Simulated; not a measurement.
## From PBE to G0W0: HgS (Cinnabar)

How far does one-shot GW move the PBE gap of HgS (Cinnabar)?

Main program and level: unnamed code; PBE, then G0W0 on it, plane waves, PAW.

## (1) Set-up

The structure is trigonal, space group P3_221 (No. 154). Conventional cell: a = 4.145 Å, b = 4.145 Å, c = 9.496 Å, α = 90.00°, β = 90.00°, γ = 120.00°. Hg has 2 S at 2.37 Å nearest. Nearest to S lie 2 Hg at 2.37 Å. Farther neighbours and most contacts between anions are not listed.

As a file:

```cif
data_structure
_symmetry_space_group_name_H-M 'P3_221'
_symmetry_Int_Tables_number 154
_cell_length_a 4.1450
_cell_length_b 4.1450
_cell_length_c 9.4960
_cell_angle_alpha 90.000
_cell_angle_beta 90.000
_cell_angle_gamma 120.000
_cell_volume 141.29
loop_
_atom_site_label
_atom_site_type_symbol
_atom_site_symmetry_multiplicity
_atom_site_Wyckoff_symbol
_atom_site_fract_x
_atom_site_fract_y
_atom_site_fract_z
_atom_site_occupancy
Hg1 Hg 3 a 0.71980 0.00000 0.66667 1
S1 S 3 b 0.48890 0.00000 0.16667 1
```

The cell and positions come from the Crystallography Open Database and are kept as given unless a step says otherwise. Spin-orbit coupling is left out unless a step names it. The default PAW set here is soft_2. Its files were made with PBE.

## (2) The PBE band structure

Levels along a band path and on the mesh show where this functional puts the band edges.

This step: DFT, PBE, plane waves, PAW.

Contents of input.yaml:

```yaml
crystal:
  lattice:
    - [4.145, 0.0, 0.0]
    - [-2.0725, 3.5896752987, 0.0]
    - [0.0, 0.0, 9.496]
  atoms:
    - { symbol: Hg, position: [0.7198, 0.0, 0.6666666667] }
    - { symbol: Hg, position: [0.0, 0.7198, 0.3333333333] }
    - { symbol: Hg, position: [0.2802, 0.2802, 0.0] }
    - { symbol: S, position: [0.4889, 0.0, 0.1666666667] }
    - { symbol: S, position: [0.0, 0.4889, 0.8333333333] }
    - { symbol: S, position: [0.5111, 0.5111, 0.5] }
kpoints:
  mp_grid: { grid: [6, 6, 4] }
  band_path:
    path:
      - [[0.0, 0.0, 0.0], [0.5, 0.0, 0.0], [0.33333333, 0.33333333, 0.0], [0.0, 0.0, 0.0], [0.0, 0.0, 0.5], [0.5, 0.0, 0.5], [0.33333333, 0.33333333, 0.5], [0.0, 0.0, 0.5]]
      - [[0.5, 0.0, 0.5], [0.5, 0.0, 0.0]]
      - [[0.33333333, 0.33333333, 0.5], [0.33333333, 0.33333333, 0.0]]
    npoints: 10
hamiltonian:
  xc: pbe
scf:
  occupations: { method: fermi_dirac, width: 0.02 }
  n_extra_bands: 6
output:
  eigenvalues: true
  write_density: true
  write_potential: true
  elf: true
  volumetric_format: npy
```

On the command line:

```sh
dft run input.yaml --threads 3 --pin off --max-ram 92160MiB --backend cuda --events-out ev --progress --plain --runs-dir out --devices 1 --max-vram 13GiB  # rebuilt from the run's record
```

Numbers of over 12 decimals in the logs are rounded to 6 here.

The log of the run:

```text
scf.n_extra_bands = 6 over 39 filled bands (N_el = 78.0): the run solves 45 bands
GPUs: using 1 of 1 available (devices: 1).
Engine: dft, x86_64-unknown-linux-gnu
Pseudopotentials: kind: paw
Pseudopotential: Hg, paw, valence charge 20, recommended cutoff 420 eV (normal), Hg.paw
Pseudopotential: S, paw, valence charge 6, recommended cutoff 420 eV (normal), S.paw
Functional definition: PBE
  parameter kappa = 0.804
  parameter beta = 0.066725
  exchange = pbe_x(kappa = kappa, mu = beta*pi^2/3)
  correlation = pbe_c(beta = beta)
device memory: the entry about to start is reckoned to put 2.1 GiB on a device that reports 67.5 GiB free (of which the cap on the GPU budget leaves the run 13.0 GiB)
GPU FFT provider: cuFFT
GPU libraries: cuBLAS 13.8.2, cuFFT 12.4.0, cuSOLVER 12.3.4
Crystal: 6 atoms, lattice volume = 141.293 Å³
Basis set: ecut = 420 eV, 2683 PW (Γ)
Bands: 45, of which v1, the nominal top of the filled ones, is band 39 counted from 1 (38 counted from 0)
Symmetry: 6 space group operations
Space group: P3221 (ITA 154), of the structure as read, at distance tolerance 5.2e-5 Å
k-points: 24 of 144 (time reversal used)
Non-local potential: Hg, projectors of the file, l = 0: 3, l = 1: 2, l = 2: 2, l = 3: 1
Non-local potential: S, projectors of the file, l = 0: 2, l = 1: 2, l = 2: 2
PAW form: soft (Blöchl's): semilocal exchange-correlation on the pseudo side does not see the compensation charge
PAW one-centre angular grid: Hg, 590 points (default); XC on 64 Gauss nodes
PAW one-centre angular grid: S, 110 points (default); XC on 64 Gauss nodes
Initial density: superposition of atomic densities (neutral atoms: chi_scale 0, normalization atom), corrected by the library's trained network
Initial wavefunctions: pseudopotential atomic-orbital guess
GPU buffer pool allocated for 57600 grid points (all kernels)
GPU transforms: local potential and band sums: pruned to the plane-wave sphere, on 27×27×64
Functional: x = pbe(κ = 0.804, μ = 0.219515), c = pbe(β = 0.066725)
SCF iter   1: F=—  HF=-44147.269114 eV  |F-HF|=—  |Δ(HF+E_count)|=         —  Δρ=1.49e-3  dr2=2.16e-3  ethr=1.77e-3  ⟨swp⟩=7.6  Hψ=4391  notcnv=0
preconditioner: auto → Resta (q_TF=auto, 2.471 Å⁻¹)  ε∞=6.6  [insulator: Δε(μ)=1.413 eV  Ē_g=9.672 eV  σ=0.020 eV  W_gap=1.00  n_scr=36 (ndim 8)  ℏωp=23.0 eV  f_vac=0.026  D(μ)=0.00/eV (n_scr^D=0)  ε∞_Penn≈6.6]
SCF iter   2: F=—  HF=-44147.270880 eV  |F-HF|=—  |Δ(HF+E_count)|=   1.77e-3  Δρ=7.57e-4  dr2=4.60e-4  ethr=2.76e-6  ⟨swp⟩=2.5  Hψ=2222  notcnv=0  defer=19
SCF iter   3: F=—  HF=-44147.271704 eV  |F-HF|=—  |Δ(HF+E_count)|=   8.24e-4  Δρ=1.67e-4  dr2=3.23e-5  ethr=5.89e-7  ⟨swp⟩=2.0  Hψ=1702  notcnv=0  defer=19
SCF iter   4: F=—  HF=-44147.272419 eV  |F-HF|=—  |Δ(HF+E_count)|=   7.15e-4  Δρ=4.04e-5  dr2=2.61e-6  ethr=4.14e-8  ⟨swp⟩=2.0  Hψ=1704  notcnv=0  defer=19
SCF iter   5: F=—  HF=-44147.272421 eV  |F-HF|=—  |Δ(HF+E_count)|=   1.22e-6  Δρ=1.19e-5  dr2=2.41e-7  ethr=3.35e-9  ⟨swp⟩=2.3  Hψ=1730  notcnv=0  defer=19
SCF iter   6: F=-44147.272421 eV  HF=-44147.272421 eV  |F-HF|=1.21e-8  |Δ(HF+E_count)|=   1.25e-7  Δρ=3.40e-6  dr2=1.92e-8  ethr=1.28e-10  ⟨swp⟩=7.5  Hψ=3080  notcnv=0
SCF 1 converged in 6 iterations: F = -44147.272421 eV  dr2 = 1.92e-8
  greatest PAW one-centre occupation: 1.000 electrons in one spin orbital (limit 2), on the Hg atom at site 2 (counted from 0), in its partial waves of l = 0
device memory: the entry about to start is reckoned to put 2.4 GiB on a device that reports 63.7 GiB free (of which the cap on the GPU budget leaves the run 13.0 GiB)
NSCF: frozen V_eff on 93 k-points
SCF converged after 6 iterations
Free energy (F): -44147.272421 eV
Harris-Foulkes:  -44147.272421 eV  (|F-HF|=1.21e-8)
Internal energy: -44147.272421 eV  (E = F + TS)
E sigma→0 (E₀):  -44147.272421 eV
Fermi energy:    9.648524 eV
--- Per-component energies (eV) ---
  E_band       = -1423.340844
  E_kinetic    = 2130.964629
  E_local      = -9767.160818  (includes V_loc(G=0)·N_el)
  E_nonlocal   = 303.552009
  E_hartree    = 4147.620387
  E_xc         = -952.212988
  E_vxc        = -1048.658047  (∫ρ·V_xc dr)
  E_paw        = -31633.418500  (= ΣΔE_a)
  E_vpaw       = -1337.274508  (= ΣTr[D̂ρ^β])
  E_aug_tail   = 0.002792  (compensation charges beyond the density's cutoff)
  E_ewald      = -8376.619933
  E_smearing   = -0.000000  (= −TS)
  E_closure    = -0.000000  (closes the sum)
  Σ components = -44147.272421   (vs F -44147.272421, Δ=0.00e0)
--- Band table (eV; the first three rows and the last of 24) ---
  k-point 0: bands = [... 35 lower, 7.5240, 8.5759, 8.8955, 8.8955, 10.3435, 12.2858, 12.2858, 13.8294, ... 2 higher]
  k-point 1: bands = [... 35 lower, 7.6520, 8.7262, 8.8456, 8.9295, 10.6051, 11.9650, 12.0886, 13.7231, ... 2 higher]
  k-point 2: bands = [... 35 lower, 7.6164, 8.8232, 8.8916, 8.8916, 11.2639, 11.2639, 11.9392, 13.7466, ... 2 higher]
  k-point 23: bands = [... 35 lower, 6.8919, 6.9634, 6.9634, 8.3438, 11.6695, 12.3242, 12.3242, 13.8637, ... 2 higher]
```

Wall time 6.9 s (1 × NVIDIA H100 80GB HBM3 (shared by 6 runs) with 3 threads of AMD EPYC 7R13 (Zen 3), shared host); peak memory 0.94 GiB.

The column dr2 measures how far the density is from self-consistency, as an energy; F and HF (Harris–Foulkes) agree once it is small.

This step gave:

```yaml
filled_bands: 39
gap: 1.414 eV
valence_top_at: k = (0.000, 0.000, 0.300)
conduction_bottom_at: Γ
least_direct_gap: 1.448 eV
```

Over mesh and path the gap is 1.414 eV, from k = (0.000, 0.000, 0.300) to k = Γ. The least direct gap found is 1.448 eV, at k = Γ.

Electronic bands along the path, in eV, zero at the top of the highest nominally filled band:

```
    point  band 36  band 37  band 38  band 39  band 40  band 41  band 42  band 43
        Γ    -1.41    -0.35    -0.03    -0.03     1.41     3.36     3.36     4.90
  halfway    -1.54    -1.12    -0.55    -0.26     2.39     3.13     3.79     3.95
        M    -2.04    -1.11    -0.75    -0.67     1.77     3.02     3.02     3.42
  halfway    -1.81    -1.23    -0.95    -0.94     2.05     2.84     3.51     4.29
        K    -2.62    -1.34    -0.82    -0.82     2.46     2.78     2.78     5.58
  halfway    -1.54    -1.19    -1.07    -0.26     2.81     2.97     3.61     4.52
        Γ    -1.41    -0.35    -0.03    -0.03     1.41     3.36     3.36     4.90
  halfway    -1.28    -0.20    -0.08     0.00     1.68     3.04     3.16     4.79
        A    -1.31    -0.11    -0.04    -0.04     2.33     2.33     3.01     4.82
  halfway    -1.52    -0.91    -0.69    -0.29     2.51     2.93     3.56     4.15
        L    -1.81    -1.75    -0.74    -0.69     2.04     2.70     3.16     4.06
  halfway    -2.17    -1.92    -1.11    -0.52     2.47     2.74     3.69     4.02
        H    -2.04    -1.97    -1.97    -0.59     2.74     3.39     3.39     4.93
  halfway    -1.51    -1.00    -0.81    -0.50     2.65     2.86     3.65     4.65
        A    -1.31    -0.11    -0.04    -0.04     2.33     2.33     3.01     4.82
jump to L    -1.81    -1.75    -0.74    -0.69     2.04     2.70     3.16     4.06
  halfway    -1.91    -1.48    -0.84    -0.60     2.13     2.40     3.35     3.70
        M    -2.04    -1.11    -0.75    -0.67     1.77     3.02     3.02     3.42
jump to H    -2.04    -1.97    -1.97    -0.59     2.74     3.39     3.39     4.93
  halfway    -2.26    -1.61    -1.46    -0.56     2.64     2.81     3.26     5.20
        K    -2.62    -1.34    -0.82    -0.82     2.46     2.78     2.78     5.58
```

Valence density in the ac plane at fractional y = 0.000, with atoms of Hg and S within 0.2 Å of it. It is the smooth field of the valence electrons, not physical close to the nuclei.

Values in e/Å³, 24 rows by 14 columns, each cell a mean:
```
 0  1  1  0  0  0  0  0  0  0  0  0  0  0
 0  0  0  0  0  0  0  0  0  0  0  0  0  0
 0  0  0  0  0  0  0  0  0  0  0  0  0  0
 0  0  0  0  0  0  0  0  0  0  0  0  0  0
 0  0  0  0  0  0  0  0  0  0  0  0  0  0
 0  0  0  0  0  0  0  0  1  1  2  1  1  0
 0  0  0  0  0  0  0  1  3  6  8  6  2  1
 0  0  0  0  0  0  0  2  7 13 16 12  5  1
 0  0  0  0  0  0  0  1  5 10 13 10  4  1
 0  0  0  0  0  0  0  0  2  3  4  3  1  0
 0  0  0  0  0  0  0  0  0  0  1  0  0  0
 0  0  0  0  0  0  0  0  0  0  0  0  0  0
 0  0  0  0  0  0  0  0  0  0  0  0  0  0
 0  0  0  0  0  0  0  0  0  0  0  0  0  0
 0  0  0  0  0  0  0  0  0  0  0  0  0  0
 0  1  1  1  0  0  0  0  0  0  0  0  0  0
 0  1  1  0  0  0  0  0  0  0  0  0  0  0
 0  0  0  0  0  1  1  1  1  0  0  0  0  0
 0  0  0  0  1  1  1  1  1  1  0  0  0  0
 0  0  0  0  1  1  0  0  1  1  0  0  0  0
 0  0  0  0  1  1  1  1  1  1  0  0  0  0
 0  0  0  0  1  1  1  1  1  1  0  0  0  0
 0  0  0  0  0  0  0  0  0  0  0  0  0  0
 0  1  1  1  0  0  0  0  0  0  0  0  0  0
```
Columns run along a (4.1 Å), rows up along c (9.5 Å). Atoms in or near the plane, at fractional coordinates: Hg at (0.72, 0.67), S at (0.49, 0.17).

ELF in the ac plane at fractional y = 0.000, with atoms of Hg and S within 0.2 Å of it. It is the smooth field of the valence electrons, not physical close to the nuclei.

Values, 24 rows by 14 columns, each cell a mean:
```
0.33 0.36 0.37 0.33 0.26 0.19 0.12 0.07 0.04 0.03 0.04 0.07 0.17 0.26
0.25 0.28 0.29 0.26 0.19 0.13 0.06 0.03 0.02 0.03 0.05 0.07 0.12 0.18
0.12 0.14 0.14 0.12 0.08 0.05 0.03 0.03 0.04 0.07 0.09 0.09 0.08 0.09
0.05 0.05 0.06 0.06 0.05 0.04 0.04 0.05 0.10 0.13 0.15 0.14 0.10 0.07
0.06 0.04 0.04 0.05 0.05 0.05 0.08 0.13 0.19 0.22 0.23 0.22 0.19 0.13
0.15 0.07 0.04 0.04 0.05 0.08 0.16 0.24 0.32 0.37 0.39 0.37 0.31 0.25
0.26 0.14 0.04 0.03 0.05 0.13 0.27 0.37 0.48 0.52 0.54 0.51 0.45 0.37
0.31 0.20 0.05 0.02 0.07 0.18 0.33 0.44 0.51 0.61 0.73 0.60 0.49 0.43
0.30 0.18 0.05 0.02 0.06 0.16 0.31 0.42 0.51 0.57 0.63 0.56 0.49 0.41
0.21 0.10 0.04 0.03 0.05 0.10 0.22 0.31 0.41 0.46 0.48 0.46 0.39 0.32
0.10 0.05 0.04 0.05 0.05 0.06 0.11 0.18 0.25 0.28 0.29 0.28 0.24 0.19
0.05 0.04 0.05 0.05 0.05 0.05 0.05 0.08 0.14 0.18 0.19 0.18 0.14 0.09
0.07 0.08 0.08 0.07 0.06 0.04 0.03 0.04 0.07 0.10 0.12 0.11 0.09 0.07
0.18 0.21 0.21 0.19 0.13 0.08 0.04 0.03 0.03 0.04 0.06 0.08 0.10 0.13
0.30 0.33 0.34 0.31 0.24 0.17 0.08 0.04 0.02 0.02 0.04 0.07 0.15 0.23
0.34 0.37 0.37 0.33 0.25 0.21 0.17 0.14 0.09 0.05 0.04 0.07 0.18 0.28
0.32 0.34 0.31 0.26 0.26 0.34 0.46 0.50 0.45 0.32 0.12 0.07 0.14 0.25
0.24 0.25 0.24 0.30 0.52 0.71 0.79 0.80 0.79 0.74 0.47 0.18 0.09 0.16
0.13 0.18 0.30 0.51 0.75 0.78 0.63 0.60 0.79 0.87 0.78 0.46 0.10 0.07
0.07 0.14 0.36 0.60 0.73 0.52 0.07 0.04 0.55 0.86 0.86 0.65 0.17 0.05
0.08 0.15 0.34 0.58 0.75 0.66 0.30 0.25 0.67 0.87 0.84 0.59 0.14 0.06
0.19 0.21 0.26 0.40 0.68 0.80 0.80 0.79 0.83 0.83 0.65 0.31 0.08 0.11
0.29 0.30 0.27 0.25 0.35 0.53 0.67 0.70 0.67 0.55 0.26 0.10 0.11 0.21
0.34 0.37 0.35 0.30 0.24 0.24 0.28 0.28 0.23 0.14 0.06 0.06 0.17 0.28
```
Columns run along a (4.1 Å), rows up along c (9.5 Å). Atoms in or near the plane, at fractional coordinates: Hg at (0.72, 0.67), S at (0.49, 0.17).

(Continued in part 2 of 2.)

[Paths, hosts, dates, memory and timing lines, banners, echoed tables and standing remarks are left out of the program output.]

[Logs are printed without paths, hosts, clocks, repeated set-up lines and the standing remarks that a program may print on its own settings, such as how far it seeks lower states.]

[Runs of the session that timed out or met a known fault of the program may be left out.]

[Cells called generated may have been cut or substituted from an entry of the Crystallography Open Database or the Materials Project.]

[Hosts, paths, dates, database ids (printed as entryN), source tags and the programs' standing remarks are cut or masked in the printed files.]

[Where an RPA ε∞ is given, it is that of the G0W0 mesh and is not shown converged in it. Names of k-points follow the symmetry that the program found, which can be lower than the space group named. Band edges on a path are those of the sampled points; other points can move an edge, and change direct to indirect where valleys lie close.]

[Hybrid gaps are those of their k-mesh and are not shown converged in it.]
